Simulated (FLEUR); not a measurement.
## HRh: energy over the lowest against total spin moment, fitted and tested on a withheld row

System: HRh, 1 H and 1 Rh in the cell, space group Fm-3m. Cell as run: a = 2.846, b = 2.846, c = 2.846 Å, angles 60.0, 60.0, 60.0°, 2 atoms. From the study “E(M) of HRh”.

Method: PBEsol; all-electron FLAPW, Dirac cores, scalar-relativistic bands (FLEUR MaX-R8.1). Settings shared by all rows: kmax 4.02 1/bohr, hist occupations, smearing width 0.03 eV, 12×12×12 k-mesh. The free run fell to the same state without moments.

The table, with one value held back:

| total spin moment (μB a cell) | energy over the lowest (meV a cell) |
| --- | --- |
| 0 | 0.00 |
| 2.060e-5 | 0.00 |
| 0.1 | 0.03 |
| 0.2 | 0.19 |
| 0.3 | 0.84 |
| 0.4 | 2.78 |
| 0.5 | ? |
| 0.6 | 10.52 |

Q: Fit the rows given and predict the energy over the lowest at total spin moment = 0.5 μB a cell.

**Law.** Time reversal makes the energy at fixed moment even in the moment, so it is expanded as a Landau series in M². In symbols, E = c0 + c2 M² + c4 M⁴ + c6 M⁶, with energy over the lowest in meV a cell.

**Fit.** Least squares on 7 rows gives c0 = 0.017362, c2 = -2.5361, c4 = 151.235 and c6 = -175.407.

| total spin moment (μB a cell) | computed | fit | computed − fit |
| --- | --- | --- | --- |
| 0 | 0.00 | 0.017 | -0.017 |
| 2.060e-5 | 0.00 | 0.017 | -0.017 |
| 0.1 | 0.03 | 0.007 | 0.023 |
| 0.2 | 0.19 | 0.147 | 0.043 |
| 0.3 | 0.84 | 0.886 | -0.046 |
| 0.4 | 2.78 | 2.765 | 0.015 |
| 0.6 | 10.52 | 10.521 | -0.001 |

The fit has a minimum at M = 0.0923 μB a cell. 

**Prediction.** At total spin moment = 0.5 μB a cell the law predicts 6.095 meV a cell. The computed value is 6.18 meV a cell, 0.085 above the prediction (1.4 % of it). The row lies between fitted rows, so this is an interpolation. The miss is 3.1 times the rms residual of the fit, 0.028.

Measured cost of this study's runs, whether or not they are used above (FLEUR, SCF, HRh, 2 atoms, k-mesh 12×12×12), all on 4 MPI ranks of Intel Xeon Platinum 8259CL at 2.50GHz (Skylake/Cascade Lake), shared host:

| level | runs | wall time |
| --- | --- | --- |
| PBEsol, LAPW, spin-polarised | 7 | 11 to 40 s each |
| PBEsol, LAPW | 1 | 8.9 s |

[Hosts, paths, dates, database ids (printed as entryN), source tags and the programs' standing remarks are cut or masked in the printed files.]

[Where a cell is said to come from a database of computed structures, the database is the Materials Project.]
